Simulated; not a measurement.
# V_P (−1) in a 54-atom cell of BP (F-43m)

Wanted: the geometry of V_P at charge −1 in BP (F-43m), and the states that it brings. We take a cell of 54 host atoms with 1 P taken out.

Main program and level: unnamed code; plane-wave PAW DFT, r2SCAN; relaxation and single points of a defect supercell at fixed charge in a uniform background.

### 1. Set-up

The cell holds 53 atoms: 27 B and 26 P. Its edges and angles: a = 9.767 Å, b = 9.767 Å, c = 9.767 Å, α = 60.0°, β = 60.0°, γ = 60.0°. It derives from BP (space group F-43m). Nearest the centre at fractional (0.250, 0.583, 0.583): B34 at 1.99 Å, B16 at 1.99 Å, B28 at 1.99 Å, B32 at 1.99 Å, P15 at 3.26 Å, P11 at 3.26 Å, P27 at 3.26 Å, P21 at 3.26 Å. The cell carries charge −1.

Known beforehand: the electronic dielectric constant, 9.31, and the static one, 9.42, computed on the host (DFPT, PBEsol, on the r2SCAN cell), and a cell off the functional's own equilibrium shifts the ionic part.

The relaxed host is scaled by +1.5 % along all axes; the dielectric constants are those of the unstrained host.

The cell's shortest repeat is 9.8 Å.

### 2. Geometry, r2SCAN

Each atom starts 0.05 Å or so off its site in a random direction: a symmetric start keeps its symmetry, and would miss off-centre moves and Jahn–Teller distortions. Forces are taken on a 2×2×2 shifted mesh. The cell holds 1 electron more than the neutral one, with a uniform background that keeps it neutral on the whole.

Input file qm1.relax/input.yaml:

```yaml
crystal:
  lattice:
    - [0.0, 6.90662457, 6.90662457]
    - [6.90662457, 0.0, 6.90662457]
    - [6.90662457, 6.90662457, 0.0]
  atoms:
    - { symbol: B, position: [0.0, 0.0, 0.0] }
    - { symbol: P, position: [0.25, 0.25, 0.25] }
    - { symbol: B, position: [0.0, 0.0, 0.33333333] }
    - { symbol: P, position: [0.25, 0.25, 0.58333333] }
    - { symbol: B, position: [0.0, 0.0, 0.66666667] }
    - { symbol: P, position: [0.25, 0.25, 0.91666667] }
    - { symbol: B, position: [0.0, 0.33333333, 0.0] }
    - { symbol: P, position: [0.25, 0.58333333, 0.25] }
    - { symbol: B, position: [0.0, 0.33333333, 0.33333333] }
    - { symbol: B, position: [0.0, 0.33333333, 0.66666667] }
    - { symbol: P, position: [0.25, 0.58333333, 0.91666667] }
    - { symbol: B, position: [0.0, 0.66666667, 0.0] }
    - { symbol: P, position: [0.25, 0.91666667, 0.25] }
    - { symbol: B, position: [0.0, 0.66666667, 0.33333333] }
    - { symbol: P, position: [0.25, 0.91666667, 0.58333333] }
    - { symbol: B, position: [0.0, 0.66666667, 0.66666667] }
    - { symbol: P, position: [0.25, 0.91666667, 0.91666667] }
    - { symbol: B, position: [0.33333333, 0.0, 0.0] }
    - { symbol: P, position: [0.58333333, 0.25, 0.25] }
    - { symbol: B, position: [0.33333333, 0.0, 0.33333333] }
    - { symbol: P, position: [0.58333333, 0.25, 0.58333333] }
    - { symbol: B, position: [0.33333333, 0.0, 0.66666667] }
    - { symbol: P, position: [0.58333333, 0.25, 0.91666667] }
    - { symbol: B, position: [0.33333333, 0.33333333, 0.0] }
    - { symbol: P, position: [0.58333333, 0.58333333, 0.25] }
    - { symbol: B, position: [0.33333333, 0.33333333, 0.33333333] }
    - { symbol: P, position: [0.58333333, 0.58333333, 0.58333333] }
    - { symbol: B, position: [0.33333333, 0.33333333, 0.66666667] }
    - { symbol: P, position: [0.58333333, 0.58333333, 0.91666667] }
    - { symbol: B, position: [0.33333333, 0.66666667, 0.0] }
    - { symbol: P, position: [0.58333333, 0.91666667, 0.25] }
    - { symbol: B, position: [0.33333333, 0.66666667, 0.33333333] }
    - { symbol: P, position: [0.58333333, 0.91666667, 0.58333333] }
    - { symbol: B, position: [0.33333333, 0.66666667, 0.66666667] }
    - { symbol: P, position: [0.58333333, 0.91666667, 0.91666667] }
    - { symbol: B, position: [0.66666667, 0.0, 0.0] }
    - { symbol: P, position: [0.91666667, 0.25, 0.25] }
    - { symbol: B, position: [0.66666667, 0.0, 0.33333333] }
    - { symbol: P, position: [0.91666667, 0.25, 0.58333333] }
    - { symbol: B, position: [0.66666667, 0.0, 0.66666667] }
    - { symbol: P, position: [0.91666667, 0.25, 0.91666667] }
    - { symbol: B, position: [0.66666667, 0.33333333, 0.0] }
    - { symbol: P, position: [0.91666667, 0.58333333, 0.25] }
    - { symbol: B, position: [0.66666667, 0.33333333, 0.33333333] }
    - { symbol: P, position: [0.91666667, 0.58333333, 0.58333333] }
    - { symbol: B, position: [0.66666667, 0.33333333, 0.66666667] }
    - { symbol: P, position: [0.91666667, 0.58333333, 0.91666667] }
    - { symbol: B, position: [0.66666667, 0.66666667, 0.0] }
    - { symbol: P, position: [0.91666667, 0.91666667, 0.25] }
    - { symbol: B, position: [0.66666667, 0.66666667, 0.33333333] }
    - { symbol: P, position: [0.91666667, 0.91666667, 0.58333333] }
    - { symbol: B, position: [0.66666667, 0.66666667, 0.66666667] }
    - { symbol: P, position: [0.91666667, 0.91666667, 0.91666667] }
  host:
    repeats: [3, 3, 3]
    atoms:
      - { symbol: B, position: [0.0, 0.0, 0.0] }
      - { symbol: P, position: [0.75, 0.75, 0.75] }
total_charge: -1
basis:
  ecutwfc: 500
  xc_grid: 2
hamiltonian:
  xc: r2scan
  pseudopotentials: { kind: paw, paw: { folder: soft_1 } }
kpoints:
  mp_grid: { grid: [2, 2, 2], shift: [0.5, 0.5, 0.5] }
scf:
  occupations: { method: fixed }
  max_iter: 60
output:
  forces: true
  charged_corrections:
    epsilon: 9.31
    static_epsilon: 9.42
    defect_position: [0.25, 0.583333, 0.583333]
relax:
  f_tol: 0.02
  max_steps: 80
  random_displacement: { amplitude: 0.05, seed: 4833 }
checkpoint:
  write: "../qm1.relax.run"
  compress: false
  write_wavefunctions: true
  write_every: 100000
```

Command:

```bash
> dft run input.yaml --threads 4 --pin off --max-ram 7536MiB --backend cpu --events-out ev --progress --plain --runs-dir out
```

Numbers of over 12 decimals in the logs are rounded to 6 here.

What it wrote:

```text
[... repeated set-up lines and file paths are left out, and long positions are rounded to six places ...]
Engine: dft, x86_64-unknown-linux-gnu
Pseudopotentials: kind: paw
Pseudopotential: B, paw, valence charge 3, recommended cutoff 500 eV (meta_gga), soft_1/B.paw
Pseudopotential: P, paw, valence charge 5, recommended cutoff 500 eV (meta_gga), soft_1/P.paw
Functional definition: r2SCAN
  parameter k0 = 0.174
  parameter k1 = 0.065
  parameter a1 = 4.9479
  exchange = r2scan_x(k0 = k0, k1 = k1, a1 = a1)
  correlation = r2scan_c
Crystal: 53 atoms, lattice volume = 658.912 Å³
Basis set: ecut = 500 eV, 16625 PW (Γ), exchange–correlation on 144×144×144 points (8 copies of the dense FFT grid, shifted against one another)
Bands: 159, of which v1, the nominal top of the filled ones, is band 106 counted from 1 (105 counted from 0)
Symmetry: 1 space group operations
k-points: 4 of 8 (time reversal used)
Non-local potential: B, projectors of the file, l = 0: 2, l = 1: 2, l = 2: 1
Non-local potential: P, projectors of the file, l = 0: 2, l = 1: 2, l = 2: 1
PAW form: soft (Blöchl's): semilocal exchange-correlation on the pseudo side does not see the compensation charge
PAW frozen core: B, regenerated for the run's functional (the file was generated under x = pbe(κ = 0.804, μ = 0.219515), c = pbe(β = 0.066725))
PAW frozen core: P, regenerated for the run's functional (the file was generated under x = pbe(κ = 0.804, μ = 0.219515), c = pbe(β = 0.066725))
PAW one-centre angular grid: B, 302 points (default); XC on 223 of its mesh's 2233 points in the sphere
PAW one-centre angular grid: P, 302 points (default); XC on 160 Gauss nodes
Initial density: superposition of atomic densities (chi_scale 0.1, normalization cell, long waves kept (reshape's long-wave potential 0.02 eV rms))
Initial wavefunctions: pseudopotential atomic-orbital guess
Functional: x = r2scan, c = r2scan; τ floored in thin density (d = 2e-4 eV/Å³)
SCF iter   1: F=—  HF=-23982.192150 eV  |F-HF|=—  |Δ(HF+E_count)|=         —  Δρ=7.81e-2  dr2=4.31e1  dr2_τ=4.85e0  ethr=3.10e-3  ⟨swp⟩=5.8  Hψ=2461  notcnv=0  defer=197
preconditioner: auto → Resta (q_TF=auto, 2.258 Å⁻¹)  ε∞=4.5  [insulator: Δε(μ)=0.181 eV  Ē_g=11.254 eV  n_scr=136 (ndim 8)  ℏωp=21.1 eV  f_vac=0.000  ε∞_Penn≈4.5]
SCF iter   2: F=—  HF=-23974.572970 eV  |F-HF|=—  |Δ(HF+E_count)|=    7.62e0  Δρ=3.91e-2  dr2=9.35e0  dr2_τ=2.03e-1  ethr=3.10e-3  ⟨swp⟩=3.0  Hψ=1119  notcnv=0  defer=201
SCF iter   3: F=—  HF=-23973.806017 eV  |F-HF|=—  |Δ(HF+E_count)|=   7.67e-1  Δρ=8.01e-3  dr2=4.52e-1  dr2_τ=1.49e-2  ethr=3.10e-3  ⟨swp⟩=3.0  Hψ=892  notcnv=0  defer=197
SCF iter   4: F=—  HF=-23973.831965 eV  |F-HF|=—  |Δ(HF+E_count)|=   2.59e-2  Δρ=1.53e-3  dr2=2.06e-2  dr2_τ=9.85e-4  ethr=2.13e-4  ⟨swp⟩=4.0  Hψ=889  notcnv=0  defer=203
SCF iter   5: F=—  HF=-23973.835347 eV  |F-HF|=—  |Δ(HF+E_count)|=   3.38e-3  Δρ=7.56e-4  dr2=9.35e-3  dr2_τ=3.10e-4  ethr=9.74e-6  ⟨swp⟩=4.0  Hψ=763  notcnv=0  defer=204
SCF iter   6: F=—  HF=-23973.834518 eV  |F-HF|=—  |Δ(HF+E_count)|=   8.29e-4  Δρ=1.47e-4  dr2=2.46e-4  dr2_τ=9.97e-6  ethr=4.41e-6  ⟨swp⟩=2.8  Hψ=854  notcnv=0  defer=204
SCF iter   7: F=—  HF=-23973.834576 eV  |F-HF|=—  |Δ(HF+E_count)|=   5.83e-5  Δρ=5.94e-5  dr2=4.39e-5  dr2_τ=1.38e-6  ethr=1.16e-7  ⟨swp⟩=3.2  Hψ=892  notcnv=0  defer=204
SCF iter   8: F=-23973.834586 eV  HF=-23973.834585 eV  |F-HF|=1.48e-6  |Δ(HF+E_count)|=   8.26e-6  Δρ=1.92e-5  dr2=4.16e-6  dr2_τ=1.50e-7  ethr=4.72e-9  ⟨swp⟩=6.0  Hψ=2047  notcnv=0
SCF 1 converged in 8 iterations: F = -23973.834586 eV  dr2 = 4.16e-6
  greatest PAW one-centre occupation: 0.763 electrons in one spin orbital (limit 2), on the P atom at site 28 (counted from 0), in its partial waves of l = 0
relax step   1: F+E_penalty+E_count = -23973.83458607 eV  Δ(F+E_penalty+E_count) = +0.000e0 eV  max|allowed force component| = 1.518e0 eV/Å  Δτ_max = 0.0000 Å  (8 SCF iters, dr2 threshold 1.00e-5 eV, accepted)
[... the SCF cycles and remarks between the steps are left out from here to the last step ...]
relax step   2: F+E_penalty+E_count = -23975.09843597 eV  Δ(F+E_penalty+E_count) = -1.264e0 eV  max|allowed force component| = 7.705e-1 eV/Å  Δτ_max = 0.1254 Å  (5 SCF iters, dr2 threshold 1.00e-4 eV, accepted)
relax step   3: F+E_penalty+E_count = -23975.43788964 eV  Δ(F+E_penalty+E_count) = -3.395e-1 eV  max|allowed force component| = 3.551e-1 eV/Å  Δτ_max = 0.2000 Å  (6 SCF iters, dr2 threshold 3.71e-5 eV, accepted)
relax step   4: F+E_penalty+E_count = -23975.49861293 eV  Δ(F+E_penalty+E_count) = -6.072e-2 eV  max|allowed force component| = 1.348e-1 eV/Å  Δτ_max = 0.1391 Å  (5 SCF iters, dr2 threshold 2.68e-5 eV, accepted)
relax step   5: F+E_penalty+E_count = -23975.49400272 eV  Δ(F+E_penalty+E_count) = +4.610e-3 eV  max|allowed force component| = 1.158e-1 eV/Å  Δτ_max = 0.0566 Å  (5 SCF iters, dr2 threshold 2.62e-6 eV, rejected (line search))
relax step   6: F+E_penalty+E_count = -23975.50316951 eV  Δ(F+E_penalty+E_count) = -4.557e-3 eV  max|allowed force component| = 2.027e-2 eV/Å  Δτ_max = 0.0277 Å  (7 SCF iters, accepted)
SCF iter   1: F=—  HF=-23975.503552 eV  |F-HF|=—  |Δ(HF+E_count)|=         —  Δρ=2.35e-4  dr2=3.95e-4  dr2_τ=1.73e-4  ethr=2.13e-6  ⟨swp⟩=5.0  Hψ=1282  notcnv=0  defer=204
SCF iter   2: F=—  HF=-23975.503621 eV  |F-HF|=—  |Δ(HF+E_count)|=   6.82e-5  Δρ=1.19e-4  dr2=8.28e-5  dr2_τ=7.33e-7  ethr=1.86e-7  ⟨swp⟩=2.0  Hψ=837  notcnv=0  defer=204
SCF iter   3: F=—  HF=-23975.503403 eV  |F-HF|=—  |Δ(HF+E_count)|=   2.17e-4  Δρ=2.67e-5  dr2=7.66e-6  dr2_τ=4.55e-7  ethr=3.90e-8  ⟨swp⟩=2.2  Hψ=790  notcnv=0  defer=204
SCF iter   4: F=—  HF=-23975.503403 eV  |F-HF|=—  |Δ(HF+E_count)|=   3.71e-7  Δρ=8.33e-6  dr2=4.49e-7  dr2_τ=1.74e-8  ethr=3.61e-9  ⟨swp⟩=3.0  Hψ=732  notcnv=0  defer=204
SCF iter   5: F=-23975.503403 eV  HF=-23975.503403 eV  |F-HF|=1.45e-8  |Δ(HF+E_count)|=   2.01e-7  Δρ=2.33e-6  dr2=3.57e-8  dr2_τ=8.86e-10  ethr=4.72e-11  ⟨swp⟩=6.0  Hψ=2179  notcnv=0
SCF 7 converged in 5 iterations: F = -23975.503403 eV  dr2 = 3.57e-8
relax step   7: F+E_penalty+E_count = -23975.50340324 eV  Δ(F+E_penalty+E_count) = -2.337e-4 eV  max|allowed force component| = 6.873e-3 eV/Å  Δτ_max = 0.0093 Å  (5 SCF iters, accepted)
NSCF: frozen V_eff on 4 k-points
the band table was solved once a step of the walk had ended and its energy, with any forces and stress, was formed, with the checks that follow a solve (3973 applications of the Hamiltonian). They found nothing against the state; [...]
iter 1 solved again at ethr=1.68e-11 eV; its pass at ethr=3.10e-3 eV (dr2=3.57e-8 eV) is discarded
SCF iter   1: F=—  HF=-23975.503403 eV  |F-HF|=—  |Δ(HF+E_count)|=         —  Δρ=2.33e-6  dr2=3.57e-8  dr2_τ=8.86e-10  ethr=1.68e-11  ⟨swp⟩=1.0  Hψ=1768  notcnv=0
SCF iter   2: F=-23975.503403 eV  HF=-23975.503403 eV  |F-HF|=8.38e-9  |Δ(HF+E_count)|=   1.15e-8  Δρ=1.47e-6  dr2=1.37e-8  dr2_τ=1.60e-10  ethr=1.68e-11  ⟨swp⟩=4.0  Hψ=1362  notcnv=0
SCF 8 converged in 2 iterations: F = -23975.503403 eV  dr2 = 1.37e-8
NSCF: frozen V_eff on 4 k-points
the band table was solved once a step of the walk had ended and its energy, with any forces and stress, was formed, with the checks that follow a solve (2458 applications of the Hamiltonian). They found nothing against the state; [...]
SCF converged after 2 iterations
Free energy (F): -23975.503403 eV
Harris-Foulkes:  -23975.503403 eV  (|F-HF|=8.38e-9)
Internal energy: -23975.503403 eV  (E = F + TS)
E sigma→0 (E₀):  -23975.503403 eV
Fermi energy:    9.693778 eV
--- Per-component energies (eV) ---
  E_band       = 346.551054
  E_kinetic    = 3136.967260
  E_local      = -1935.701039  (includes V_loc(G=0)·N_el)
  E_nonlocal   = 1018.000412
  E_hartree    = 559.766142
  E_xc         = -2656.860836
  E_vxc        = -2856.003300  (∫ρ·V_xc dr)
  E_paw        = -16863.584074  (= ΣΔE_a)
  E_vpaw       = -266.484603  (= ΣTr[D̂ρ^β])
  E_aug_tail   = 0.000003  (compensation charges beyond the density's cutoff)
  E_vtau       = 130.239768  (kinetic-family band-sum trace: ∫τ·v_τ [+ j·A + Jᵃ·Aᵃ] dr)
  E_ewald      = -7231.231433
  E_core_change = -2.859838  (= ΣΔE_core)
  E_smearing   = -0.000000  (= −TS)
  E_closure    = 0.000000  (closes the sum)
  E_deformation_potential = -15.167593  (in the stress; not in F)
  Σ components = -23975.503403   (vs F -23975.503403, Δ=0.00e0)
--- Forces (eV/Å), atoms counted from 1 ---
  atom   1  B     -0.00200368    -0.00070157    -0.00107076
  atom   2  P     -0.00336472    -0.00460887    -0.00273439
  [... 1 atom left out ...]
  atom   4  P      0.00257332     0.00434178     0.00147728
  [... 3 atoms left out ...]
  atom   8  P      0.00396952     0.00085043     0.00124089
  [... 4 atoms left out ...]
  atom  13  P      0.00160852     0.00390805     0.00303552
  [... 1 atom left out ...]
  atom  15  P     -0.00351445    -0.00279254    -0.00433783
  atom  16  B     -0.00546647    -0.00042849     0.00083909
  [... 4 atoms left out ...]
  atom  21  P      0.00249976     0.00054089     0.00184811
  [... 3 atoms left out ...]
  atom  25  P      0.00702191     0.00217850     0.00411698
  [... 2 atoms left out ...]
  atom  28  B      0.00023316    -0.00389802     0.00048820
  [... 3 atoms left out ...]
  atom  32  B      0.00132006     0.00022176    -0.00264116
  [... 1 atom left out ...]
  atom  34  B     -0.00202546    -0.00070614     0.00016406
  [... 19 atoms left out ...]
  max |Σ_I F_I| component: 7.67e-3 eV/Å
--- Charged-cell corrections in eV (Makov–Payne, q = -1.000 e, ε = 9.420) ---
  F (periodic)     = -23975.503403  (uncorrected; the corrections below are reported, never added to it)
  E_corr1          = +0.253689  (monopole, q²α_M/2εL)
  F Makov-Payne    = -23975.249714  (F + E_corr1; no measured alignment; for a localised charge, not one spread in a band: unchecked)
  no potential alignment in this run, which stands beside a crystal: run the host's input off dft write-host-input, and read the two finished runs by dft place-levels (neither reads a slab, a wire or a sheet, whose cell leaves a vacuum)
--- Band table (eV) ---
  k-point 0: bands = ["-7.4719", "-6.4893", "-5.8957", "-5.8955", [... 151 left out ...] "14.4430", "14.7397", "14.7398", "15.0274"]
  k-point 1: bands = ["-7.1511", "-6.8125", "-6.4801", "-6.1973", [... 151 left out ...] "14.4617", "14.4909", "14.5951", "14.6698"]
  [... further k-points left out ...]
--- Relaxed structure (7 steps of the walk, 6 accepted, 0 SCFs on fresh bases) ---
  F+E_penalty+E_count = -23975.50340324 eV   max|allowed force component| = 6.873e-3 eV/Å
  atoms:
    - { symbol: B, position: [3.840787605586614e-5, -0.000130, -0.001019] }
    - { symbol: P, position: [0.250342, 0.249548, 0.248682] }
    [... 1 atom left out ...]
    - { symbol: P, position: [0.250220, 0.252423, 0.582301] }
    [... 3 atoms left out ...]
    - { symbol: P, position: [0.250233, 0.583182, 0.251523] }
    [... 4 atoms left out ...]
    - { symbol: P, position: [0.250480, 0.912953, 0.251499] }
    [... 1 atom left out ...]
    - { symbol: P, position: [0.250830, 0.914068, 0.582912] }
    - { symbol: B, position: [-0.020519, 0.673137, 0.672261] }
    [... 4 atoms left out ...]
    - { symbol: P, position: [0.579992, 0.252385, 0.582573] }
    [... 3 atoms left out ...]
    - { symbol: P, position: [0.579996, 0.583433, 0.251491] }
    [... 2 atoms left out ...]
    - { symbol: B, position: [0.340168, 0.312475, 0.672240] }
    [... 3 atoms left out ...]
    - { symbol: B, position: [0.340171, 0.673118, 0.311577] }
    [... 1 atom left out ...]
    - { symbol: B, position: [0.343238, 0.676209, 0.675329] }
    [... 19 atoms left out ...]
```

It took 99 s on 4 threads of Intel Xeon Platinum 8375C at 2.90GHz (Ice Lake), shared host; peak memory 3.1 GiB; 6.3 min of CPU time.

The steps of the relaxation:

```tsv
step	energy less that of the first step (eV)	largest force component (eV/Å)
1	0.0000	1.5177
2	-1.2638	0.7705
3	-1.6033	0.3551
4	-1.6640	0.1348
5	-1.6594	0.1158
6	-1.6686	0.0203
7	-1.6688	0.0069
```

Relaxation step 5 was tried and not accepted.

The atoms that moved most (Å, from the sites as typed, ahead of the random displacement, the mean shift of all atoms taken out):

```tsv
atom	dx	dy	dz	length
B34	0.134	0.134	0.134	0.232
B16	0.092	-0.097	-0.097	0.165
B32	-0.097	-0.097	0.092	0.165
B28	-0.097	0.092	-0.097	0.165
P6	-0.007	-0.023	0.020	0.031
P47	-0.023	-0.007	0.020	0.031
P51	-0.022	0.020	-0.007	0.031
P13	-0.007	0.020	-0.023	0.031
```

The largest force component ends at 0.0069 eV/Å, within the tolerance of 0.02 eV/Å. The energy fell by 1.67 eV, counted from the randomly displaced start.

Neighbours of the ideal centre at the end:

```tsv
atom	distance (Å)
B16	2.157
B28	2.160
B32	2.167
B34	2.218
P47	3.220
P6	3.222
P51	3.224
P21	3.228
P11	3.228
P13	3.230
P25	3.232
P15	3.232
P27	3.234
P45	3.234
P4	3.236
P8	3.241
```

(Part 1 of 2 ends here.)

[Logs are printed without paths, hosts, clocks, repeated set-up lines and the standing remarks that a program may print on its own settings, such as how far it seeks lower states.]

[Hosts, paths, dates, database ids (printed as entryN), source tags and the programs' standing remarks are cut or masked in the printed files.]

[A defect's name tells the site on which it was built; relaxed atoms can leave that site.]

[For some hosts the program warned that the k-mesh of the response run may be too coarse for force constants and the static dielectric constant; such warnings are not shown here.]
